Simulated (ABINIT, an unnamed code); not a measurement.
# MgF2 (Sellaite): one GW calculation in two programs, part 2 of 2

At matched settings, how closely do two programs agree for MgF2 (Sellaite)?

ABINIT 10.8.3 and the unnamed code; PBE and many-body steps on it, plane waves. Known limits of the many-body steps: not at the basis limit; coarse k mesh.

So far. Step 3 (Screening, 4×4×4 mesh, 103 bands, screening to 141.5 eV): Local fields lower ε∞ by 5 %. On a Γ-centred mesh this coarse the value itself is usually too large, while a short band sum pulls it down. Step 4 (ABINIT, norm-conserving, Godby-Needs plasmon pole): The gap on the mesh goes from 7.15 eV to 11.13 eV, a correction of +3.98 eV.

## 6. ABINIT, norm-conserving, contour deformation

This step: G0W0 on PBE, plane waves, norm-conserving pseudopotentials.

The input, run.abi:

```
acell 3*1.0 Angstrom
rprim 
  4.625000000000 0.000000000000 0.000000000000
  0.000000000000 4.625000000000 0.000000000000
  0.000000000000 0.000000000000 3.052000000000
ntypat 2
znucl 12 9
natom 6
typat 1 1 2 2 2 2
xred 
  0.000000000000 0.000000000000 0.000000000000
  0.500000000000 0.500000000000 0.500000000000
  0.303000000000 0.303000000000 0.000000000000
  0.197000000000 0.803000000000 0.500000000000
  0.697000000000 0.697000000000 0.000000000000
  0.803000000000 0.197000000000 0.500000000000
pp_dirpath "pseudos"
pseudos "Mg.upf, F.upf"
ecut 38
ngkpt 4 4 4
nshiftk 1
shiftk 0 0 0
kptopt 1
chksymbreak 0
istwfk *1
occopt 1
irdwfk 1
optdriver 4
nband 103
gwcalctyp 2
ecutsigx 38
symsigma 1
nkptgw 1
kptgw 
  0.0000000000 0.0000000000 0.0000000000
bdgw 
  22 27
ecuteps 5.2
irdscr 1
indata_prefix "in"
outdata_prefix "out"
tmpdata_prefix "tmp"
```

On the command line:

```bash
OMP_NUM_THREADS=1 mpirun -n 4 abinit run.abi > log
```

Numbers of over 12 decimals in the logs are rounded to 6 here.

Output:

```text
.Version 10.8.3 of ABINIT. v10.8.2 released Aug 2026.

 Symmetries : space group P4_2/m n m (#136); Bravais tP (primitive tetrag.)
[... echo of the input left out ...]
== DATASET  1 ==================================================================
-   mpi_nproc: 4, omp_nthreads: 1 (-1 if OMP is not activated)

--- !DatasetInfo
iteration_state: {dtset: 1, }
dimensions: {natom: 6, nkpt: 18, mband: 103, nsppol: 1, nspinor: 1, nspden: 1, mpw: 4960, }
cutoff_energies: {ecut:  38.0, pawecutdg:  -1.0, }
electrons: {nelect:   4.80000000E+01, charge:   0.00000000E+00, occopt:   1.00000000E+00, tsmear:   1.00000000E-02, }

 SIGMA: Calculation of the GW corrections

 Based on a program developped by R.W. Godby, V. Olevano, G. Onida, and L. Reining.
 Incorporated in ABINIT by V. Olevano, G.-M. Rignanese, and M. Torrent.
.Using double precision arithmetic ; gwpc =  8

[... cell and pseudopotentials left out ...]
--------------------------------------------------------------------------------

 ==== K-mesh for the wavefunctions ====
 Number of points in the irreducible wedge :    18
[... list of points left out ...]
 Together with 16 symmetry operations and time-reversal symmetry
 yields    64 points in the full Brillouin Zone.

 ==== Q-mesh for screening function ====
 Number of points in the irreducible wedge :    18
[... list of points left out ...]
 Together with 16 symmetry operations and time-reversal symmetry
 yields    64 points in the full Brillouin Zone.

 vcoul_init : cutoff-mode = AUXILIARY_FUNCTION
 q-points for optical limit:   1
     1)      0.000010    0.000020    0.000030
 setmesh: FFT mesh size selected  =    50x   50x   36
          total number of points  =        90000

 Number of electrons calculated from density =   48.0000; Expected =   48.0000
[...]
number of symmetry operations                      16
 number of k-points in BZ                           64
 number of q-points in BZ                           64
 number of frequencies for dSigma/dE                 9
 frequency step for dSigma/dE [eV]                0.25
 number of omega for Sigma on real axis              0
 max omega for Sigma on real axis  [eV]           0.00
 zcut for avoiding poles [eV]                     0.10

 EPSILON^-1 parameters (SCR file):
 dimension of the eps^-1 matrix on file            257
 dimension of the eps^-1 matrix used               257
 number of plane-waves for wavefunctions          4905
 number of bands                                   103
 number of q-points in IBZ                          18
 number of frequencies                              24
 number of real frequencies                         16
 number of imag frequencies                          8

 matrix elements of self-energy operator (all in [eV])

 Perturbative Calculation

--- !SelfEnergy_ee
iteration_state: {dtset: 1, }
kpoint     : [   0.000,    0.000,    0.000, ]
spin       : 1
KS_gap     :    7.151
QP_gap     :   11.106
Delta_QP_KS:    3.955
data: !SigmaeeData |
     Band     E0 <VxcDFT>   SigX SigC(E0)      Z dSigC/dE  Sig(E)    E-E0       E
       22  -0.260 -23.179 -30.856   4.837   0.822  -0.217 -25.513  -2.334  -2.594
       22   0.000   0.000   0.000   0.000   0.000   0.000   0.000   0.000   0.000
       23  -0.260 -23.179 -30.856   4.837   0.822  -0.217 -25.513  -2.334  -2.594
[...]
27  12.373 -10.209  -5.029  -2.975   0.890  -0.124  -8.247   1.962  14.335
       27   0.000   0.000   0.000  -0.002   0.000   0.000  -0.001  -0.001  -0.001

== END DATASET(S) ==============================================================
================================================================================

 -outvars: echo values of variables after computation  --------
           etotal      0.0000000000E+00
            nband         103
             nkpt          18
          spgroup         136
 [... the other variables as echoed above ...]

 Calculation completed.
```

Numbers from this step:

```
G0W0 gap on the points computed              : 11.11 eV
starting gap on the mesh                     : 7.151 eV
k of the valence top                         : 0, 0, 0
k of the conduction bottom                   : 0, 0, 0
Z at the valence top                         : 0.82
Z at the conduction bottom                   : 0.895
least direct G0W0 gap on the computed points : 11.11 eV
```

Against G0W0 in ABINIT (4×4×4 mesh, 103 bands, screening to 141.5 eV, Godby-Needs plasmon pole), the gap moves by −0.029 eV.

## 7. The unnamed code, norm-conserving, Godby-Needs plasmon pole

This step: unnamed code; G0W0 on PBE, plane waves, norm-conserving pseudopotentials.

G0W0 replaces the xc potential by the self-energy, built once from these orbitals. Only a window of levels is corrected, while the sums run over the empty bands that the input names.

The input, input.yaml:

```yaml
crystal:
  lattice:
    - [4.625, 0.0, 0.0]
    - [0.0, 4.625, 0.0]
    - [0.0, 0.0, 3.052]
  atoms:
    - { symbol: Mg, position: [0.0, 0.0, 0.0] }
    - { symbol: Mg, position: [0.5, 0.5, 0.5] }
    - { symbol: F, position: [0.303, 0.303, 0.0] }
    - { symbol: F, position: [0.197, 0.803, 0.5] }
    - { symbol: F, position: [0.697, 0.697, 0.0] }
    - { symbol: F, position: [0.803, 0.197, 0.5] }
kpoints:
  mp_grid: { grid: [4, 4, 4] }
hamiltonian:
  xc: pbe
  pseudopotentials: { kind: nc, accuracy: standard }
scf:
  occupations: { method: fixed }
gw:
  n_empty_bands: 79
  ecut_chi: 141.5
  qp_bands: [v2, c2]
  qp_kpoints: [[0.0, 0.0, 0.0]]
  screening: { model: godby_needs }
  pair_densities: pseudo
  plasmon_pole_fit_frequency: 31.8401
basis:
  ecutwfc: 1034.03
```

On the command line:

```bash
dft run input.yaml --threads 4 --pin off --max-ram 14745MiB --backend cpu --events-out ev --progress --plain --runs-dir out
```

Output:

```text
Warning: basis.ecutwfc = 1034.03 eV is below the records' recommended 1142.878222 eV, and the density's cutoff is lower with it unless basis.ecutrho_ratio is high enough to keep the records' density cutoff: compare with a run at a higher cutoff
Engine: dft, aarch64-unknown-linux-gnu
Pseudopotentials: kind: nc
Pseudopotential: Mg, nc, valence charge 10, recommended cutoff 1142.878222 eV (normal), Mg.nc.paw (PseudoDojo's, or run here from an input of PseudoDojo's; its table is named by hamiltonian.pseudopotentials.accuracy)
Pseudopotential: F, nc, valence charge 7, recommended cutoff 1142.878222 eV (normal), F.nc.paw (PseudoDojo's, or run here from an input of PseudoDojo's; its table is named by hamiltonian.pseudopotentials.accuracy)
Functional definition: PBE
  parameter kappa = 0.804
  parameter beta = 0.066725
  exchange = pbe_x(kappa = kappa, mu = beta*pi^2/3)
  correlation = pbe_c(beta = beta)
Crystal: 6 atoms, lattice volume = 65.284 Å³
Basis set: ecut = 1034.03 eV, 4905 PW (Γ)
Bands: 30, of which v1, the nominal top of the filled ones, is band 24 counted from 1 (23 counted from 0)
Symmetry: 16 space group operations
Space group: P42/mnm (ITA 136), of the structure as read, at distance tolerance 4.0e-5 Å
k-points: 18 of 64
Non-local potential: Mg, projectors of the file, l = 0: 2, l = 1: 2
Non-local potential: F, projectors of the file, l = 0: 2, l = 1: 2, l = 2: 1
Initial density: superposition of atomic densities (chi_scale 0.1, normalization cell, long waves kept (reshape's long-wave potential 0.01 eV rms))
Initial wavefunctions: pseudopotential atomic-orbital guess
Functional: x = pbe(κ = 0.804, μ = 0.219515), c = pbe(β = 0.066725)
SCF iter   1: F=—  HF=-5931.596744 eV  |F-HF|=—  |Δ(HF+E_count)|=         —  Δρ=1.38e-1  dr2=6.73e0  ethr=3.10e-3  ⟨swp⟩=5.2  Hψ=2090  notcnv=0  defer=69
preconditioner: auto → Resta (q_TF=auto, 2.592 Å⁻¹)  ε∞=2.9  [insulator: Δε(μ)=5.887 eV  Ē_g=18.809 eV  n_scr=18 (ndim 8)  ℏωp=26.0 eV  f_vac=0.001  ε∞_Penn≈2.9]
SCF iter   2: F=—  HF=-5928.699831 eV  |F-HF|=—  |Δ(HF+E_count)|=    2.90e0  Δρ=5.16e-2  dr2=1.41e0  ethr=3.10e-3  ⟨swp⟩=3.0  Hψ=1219  notcnv=0  defer=66
SCF iter   3: F=—  HF=-5927.983803 eV  |F-HF|=—  |Δ(HF+E_count)|=   7.16e-1  Δρ=1.82e-2  dr2=1.42e-1  ethr=2.95e-3  ⟨swp⟩=2.8  Hψ=1034  notcnv=0  defer=64
SCF iter   4: F=—  HF=-5927.941806 eV  |F-HF|=—  |Δ(HF+E_count)|=   4.20e-2  Δρ=5.72e-3  dr2=1.62e-2  ethr=2.97e-4  ⟨swp⟩=2.2  Hψ=785  notcnv=0  defer=62
SCF iter   5: F=—  HF=-5927.941179 eV  |F-HF|=—  |Δ(HF+E_count)|=   6.27e-4  Δρ=1.07e-3  dr2=3.80e-4  ethr=3.38e-5  ⟨swp⟩=2.0  Hψ=883  notcnv=0  defer=68
SCF iter   6: F=—  HF=-5927.941717 eV  |F-HF|=—  |Δ(HF+E_count)|=   5.38e-4  Δρ=1.35e-4  dr2=6.83e-6  ethr=7.92e-7  ⟨swp⟩=2.0  Hψ=802  notcnv=0  defer=68
SCF iter   7: F=—  HF=-5927.941735 eV  |F-HF|=—  |Δ(HF+E_count)|=   1.72e-5  Δρ=2.74e-5  dr2=3.70e-7  ethr=1.42e-8  ⟨swp⟩=2.0  Hψ=821  notcnv=0  defer=66
SCF iter   8: F=-5927.941735 eV  HF=-5927.941735 eV  |F-HF|=1.47e-8  |Δ(HF+E_count)|=   6.15e-7  Δρ=3.78e-6  dr2=6.94e-9  ethr=2.08e-10  ⟨swp⟩=10.5  Hψ=2376  notcnv=0
SCF 1 converged in 8 iterations: F = -5927.941735 eV  dr2 = 6.94e-9
NSCF: frozen V_eff on 18 k-points
G₀W₀ screening: q 1/18
[... further progress lines ...]
SCF converged after 8 iterations
Free energy (F): -5927.941735 eV
Harris-Foulkes:  -5927.941735 eV  (|F-HF|=1.47e-8)
Internal energy: -5927.941735 eV  (E = F + TS)
E sigma→0 (E₀):  -5927.941735 eV
Fermi energy:    2.412781 eV
--- Per-component energies (eV) ---
  E_band       = -820.211771
  E_kinetic    = 3628.157658
  E_local      = -5754.325192  (includes V_loc(G=0)·N_el)
  E_nonlocal   = -1271.627503
  E_hartree    = 1911.918400
  E_xc         = -1042.500275
  E_vxc        = -1246.253697  (∫ρ·V_xc dr)
  E_ewald      = -3399.564823
  E_smearing   = -0.000000  (= −TS)
  E_closure    = -0.000000  (closes the sum)
  Σ components = -5927.941735   (vs F -5927.941735, Δ=0.00e0)
--- Band table (eV; the first three rows and the last of 18) ---
  k-point 0: bands = [... 20 lower, 1.6754, 2.0852, 2.0852, 2.4128, 9.5642, 14.7180, 14.7180, 16.2322, ... 2 higher]
  k-point 1: bands = [... 20 lower, 0.8041, 1.8905, 1.8905, 2.1122, 11.1913, 15.9510, 15.9510, 16.5120, ... 2 higher]
  k-point 2: bands = [... 20 lower, 1.2736, 1.2736, 1.5673, 1.5673, 14.2887, 14.2887, 17.4277, 17.4277, ... 2 higher]
  k-point 17: bands = [... 20 lower, 1.8094, 1.8094, 1.9314, 1.9314, 15.7748, 15.7748, 15.7927, 15.7927, ... 2 higher]
--- G₀W₀: ω_p = 31.8401 eV, 64 q-points, 79 empty bands' worth ---
  eigenvalues of the whole cell's RPA ε∞ on this k-mesh (on a slab, of 1 + 4πα/V) = 1.9147, 1.9147, 1.9499; static W/v taken at q = 0 is 0.517577
  GN-PPA: 959152/3955625 pairs with Re ω̃² < 0 across q-mesh
  bands read: the sum over 103 bands ends inside a degenerate multiplet in 11 slots, whose members it reads at an even weight; the widest, k=2: bands 103 to 104 (counted from 1) at 1/2 each
    ik  band        ε_KS         Σx   Σc(E_QP)       V_xc       Z   E_QP_lin       E_QP  E_QP is
     0    23      2.0852   -30.9886     5.3990   -23.1793  0.8347    -0.3515    -0.3250  root
     0    24      2.4128   -31.1659     5.5075   -23.2296  0.8333    -0.0403    -0.0160  root
     0    25      9.5642    -6.5809    -2.8876   -11.0431  0.8999    11.1450    11.1388  root
     0    26     14.7180    -5.0353    -3.2347   -10.2088  0.8986    16.6675    16.6568  root
```

Elapsed: 24 s, on 4 threads; peak memory 0.63 GiB; 93 s of CPU time.

In the SCF lines HF is the Harris–Foulkes energy and dr2 the Hartree energy of the density residual, in eV; the loop may stop once dr2 is under the threshold and the program's other checks hold. Hψ counts applications of the Hamiltonian.

Numbers from this step:

| Item | Value |
| --- | --- |
| G0W0 gap on the points computed | 11.15 eV |
| starting gap on the mesh | 7.151 eV |
| Z at the valence top | 0.8333 |
| Z at the conduction bottom | 0.8999 |
| k of the valence top | 0, 0, 0 |
| k of the conduction bottom | 0, 0, 0 |
| gap by the linearised equation | 11.19 eV |

Against G0W0 in ABINIT (4×4×4 mesh, 103 bands, screening to 141.5 eV, Godby-Needs plasmon pole), the gap moves by +0.020 eV.

## 8. The unnamed code, PAW, contour deformation

This step: G0W0 on PBE, plane waves, PAW.

input.yaml, as its differences from that of step 7:

```diff
@@ -16,3 +16,2 @@
   xc: pbe
-  pseudopotentials: { kind: nc, accuracy: standard }
 scf:
@@ -24,6 +23,2 @@
   qp_kpoints: [[0.0, 0.0, 0.0]]
-  screening: { model: godby_needs }
-  pair_densities: pseudo
-  plasmon_pole_fit_frequency: 31.8401
-basis:
-  ecutwfc: 1034.03
+  screening: { model: contour_deformation }
```

Output:

```text
[...]
Crystal: 6 atoms, lattice volume = 65.284 Å³
Basis set: ecut = 420 eV, 1259 PW (Γ)
Bands: 30, of which v1, the nominal top of the filled ones, is band 24 counted from 1 (23 counted from 0)
Symmetry: 16 space group operations
[...]
k-points: 18 of 64
[...]
SCF iter   1: F=—  HF=-7091.069325 eV  |F-HF|=—  |Δ(HF+E_count)|=         —  Δρ=6.97e-4  dr2=1.91e-4  ethr=1.77e-3  ⟨swp⟩=4.9  Hψ=2092  notcnv=0  defer=62
[...]
SCF iter   6: F=-7091.069436 eV  HF=-7091.069436 eV  |F-HF|=3.21e-9  |Δ(HF+E_count)|=   1.49e-7  Δρ=5.45e-6  dr2=8.27e-9  ethr=2.08e-10  ⟨swp⟩=8.2  Hψ=1995  notcnv=0
SCF 1 converged in 6 iterations: F = -7091.069436 eV  dr2 = 8.27e-9
[...]
NSCF: frozen V_eff on 18 k-points
G₀W₀ screening: q 1/18
[... further progress lines ...]
SCF converged after 6 iterations
Free energy (F): -7091.069436 eV
[...]
Internal energy: -7091.069436 eV  (E = F + TS)
E sigma→0 (E₀):  -7091.069436 eV
Fermi energy:    2.439702 eV
[...]
--- Band table (eV; the first three rows and the last of 18) ---
  k-point 0: bands = [... 20 lower, 1.7171, 2.1203, 2.1203, 2.4397, 9.5743, 14.7312, 14.7312, 16.2112, ... 2 higher]
  k-point 1: bands = [... 20 lower, 0.8414, 1.9215, 1.9215, 2.1366, 11.2089, 15.9636, 15.9636, 16.5138, ... 2 higher]
  k-point 2: bands = [... 20 lower, 1.2923, 1.2923, 1.5895, 1.5895, 14.3105, 14.3105, 17.4314, 17.4314, ... 2 higher]
  k-point 17: bands = [... 20 lower, 1.8324, 1.8324, 1.9618, 1.9618, 15.7852, 15.7852, 15.7922, 15.7922, ... 2 higher]
--- G₀W₀: contour deformation, 5 samples at zero and on the imaginary axis and 2 off it, 64 q-points, 79 empty bands' worth ---
[...]
0    23      2.1203   -32.2740     5.5621   -24.3674  0.8191    -0.2675    -0.2240  root
     0    24      2.4397   -32.4748     5.6899   -24.4210  0.8173     0.0307     0.0758  root
     0    25      9.5743    -7.4827    -2.9000   -12.1033  0.8944    11.3064    11.2950  root
     0    26     14.7312    -5.6978    -3.2451   -10.8391  0.8894    16.6457    16.6274  root
```

The job ended after 18 s (4 threads; peak memory 0.38 GiB; 69 s of CPU time).

Numbers from this step:

| Item | Value |
| --- | --- |
| G0W0 gap on the points computed | 11.22 eV |
| starting gap on the mesh | 7.135 eV |
| Z at the valence top | 0.8173 |
| Z at the conduction bottom | 0.8944 |
| k of the valence top | 0, 0, 0 |
| k of the conduction bottom | 0, 0, 0 |
| gap by the linearised equation | 11.28 eV |

Against G0W0 in ABINIT (4×4×4 mesh, 103 bands, screening to 141.5 eV, contour deformation), the gap moves by +0.113 eV.

## 9. The unnamed code, norm-conserving, contour deformation

This step: G0W0 on PBE, plane waves, norm-conserving pseudopotentials.

input.yaml, as its differences from that of step 8:

```diff
@@ -16,2 +16,3 @@
   xc: pbe
+  pseudopotentials: { kind: nc, accuracy: standard }
 scf:
@@ -24 +25,4 @@
   screening: { model: contour_deformation }
+  pair_densities: pseudo
+basis:
+  ecutwfc: 1034.03
```

Output:

```text
[...]
Crystal: 6 atoms, lattice volume = 65.284 Å³
Basis set: ecut = 1034.03 eV, 4905 PW (Γ)
Bands: 30, of which v1, the nominal top of the filled ones, is band 24 counted from 1 (23 counted from 0)
Symmetry: 16 space group operations
[...]
k-points: 18 of 64
[...]
k-point 17: bands = [... 20 lower, 1.8094, 1.8094, 1.9314, 1.9314, 15.7748, 15.7748, 15.7927, 15.7927, ... 2 higher]
[...]
0    23      2.0852   -30.9886     5.4382   -23.1793  0.8224    -0.3302    -0.2858  root
     0    24      2.4128   -31.1659     5.5516   -23.2296  0.8206    -0.0176     0.0281  root
     0    25      9.5642    -6.5809    -2.8875   -11.0431  0.8944    11.1484    11.1389  root
     0    26     14.7180    -5.0353    -3.2542   -10.2088  0.8899    16.6560    16.6374  root
[key lines of the parts left out:]
SCF converged after 8 iterations
Free energy (F): -5927.941735 eV
Fermi energy:    2.412781 eV
```

The job ended after 30 s (4 threads; peak memory 0.63 GiB; 1.9 min of CPU time).

This step gave:

* G0W0 gap on the points computed: 11.11 eV
* starting gap on the mesh: 7.151 eV
* k of the valence top: 0, 0, 0
* k of the conduction bottom: 0, 0, 0
* gap by the linearised equation: 11.17 eV

Against G0W0 in ABINIT (4×4×4 mesh, 103 bands, screening to 141.5 eV, contour deformation), the gap moves by +0.005 eV.

## 10. Side by side

Times are wall times on the hardware named with each run, good to a factor of about two. A run's time includes the screening step that it read.

| run | mesh | bands | screening cutoff (eV) | DFT gap (eV) | gap on the mesh (eV) | direct (eV) | ε∞ used | time |
| --- | --- | --- | --- | --- | --- | --- | --- | --- |
| ABINIT, norm-conserving, Godby-Needs plasmon pole | 4×4×4 | 103 | 141.5 | 7.151 | 11.135 | 11.135 | 1.94 | - |
| ABINIT, norm-conserving, contour deformation | 4×4×4 | 103 | 141.5 | 7.151 | 11.106 | 11.106 | 1.94 | - |
| unnamed code, norm-conserving, Godby-Needs plasmon pole | 4×4×4 | 103 | 141.5 | 7.151 | 11.155 | - | 1.93 | 24 s |
| unnamed code, PAW, contour deformation | 4×4×4 | 103 | 141.5 | 7.135 | 11.219 | - | 1.93 | 18 s |
| unnamed code, norm-conserving, contour deformation | 4×4×4 | 103 | 141.5 | 7.151 | 11.111 | - | 1.93 | 30 s |

## 11. Results

| Property | Result |
| --- | --- |
| ABINIT, norm-conserving, Godby-Needs plasmon pole | 11.135 eV |
| ABINIT, norm-conserving, contour deformation | 11.106 eV |
| unnamed code, norm-conserving, Godby-Needs plasmon pole | 11.155 eV |
| unnamed code, PAW, contour deformation | 11.219 eV |
| unnamed code, norm-conserving, contour deformation | 11.111 eV |
| known limits | not at the basis limit; coarse k mesh |

unnamed code, norm-conserving, Godby-Needs plasmon pole lies +0.020 eV from ABINIT, norm-conserving, Godby-Needs plasmon pole; the starts differ by −0.0001 eV and the shifts by +0.020 eV. The unnamed code solves the quasiparticle equation for its root while ABINIT linearises it; linearised, the unnamed code gives 11.185 eV, +0.050 eV from ABINIT. The unnamed code, PAW, contour deformation lies +0.113 eV from ABINIT, norm-conserving, contour deformation; the starts differ by −0.017 eV and the shifts by +0.130 eV. The unnamed code solves the quasiparticle equation for its root while ABINIT linearises it; linearised, the unnamed code gives 11.276 eV, +0.170 eV from ABINIT. The unnamed code, norm-conserving, contour deformation lies +0.005 eV from ABINIT, norm-conserving, contour deformation; the starts differ by −0.0001 eV and the shifts by +0.005 eV. The unnamed code solves the quasiparticle equation for its root while ABINIT linearises it; linearised, the unnamed code gives 11.166 eV, +0.060 eV from ABINIT. Rows with PAW differ in potentials and in the treatment of core-valence exchange; only pairs with norm-conserving files and the same frequency model test the programs themselves. The unnamed code builds its density on the GW mesh itself and its time holds the whole chain; ABINIT read a density from a denser mesh. Bands and cutoff are finite, so the gap is not at the basis limit. The miss can reach some tenths of an eV and take either sign; the mesh is an error of its own. In the G0W0 runs levels were corrected at 1 k point alone, so a gap called «on the mesh» is the least over those, and an edge elsewhere would be missed. The 4×4×4 mesh is coarse for this cell (its supercell is 12 Å along the shortest edge). The RPA ε∞ on it, from the PBE start, is 1.91 and 1.95; such meshes misread the long-range screening, most where the gap is narrow.

[Paths, hosts, dates, memory and timing lines, banners, echoed tables and standing remarks are left out of the program output.]

[Logs are printed without paths, hosts, clocks, repeated set-up lines and the standing remarks that a program may print on its own settings, such as how far it seeks lower states.]

[Runs of the session that timed out or met a known fault of the program may be left out.]

[Hosts, paths, dates, database ids (printed as entryN), source tags and the programs' standing remarks are cut or masked in the printed files.]

[G0W0 gaps are taken among the corrected bands and points alone; a level outside them can change the order at an edge.]

[Where the unnamed code stands beside ABINIT at settings called matched, ABINIT's density can come from a denser mesh and the files from another edition; pairs whose starting gaps differed by over 0.03 eV were left out, so agreement reads better than it is.]
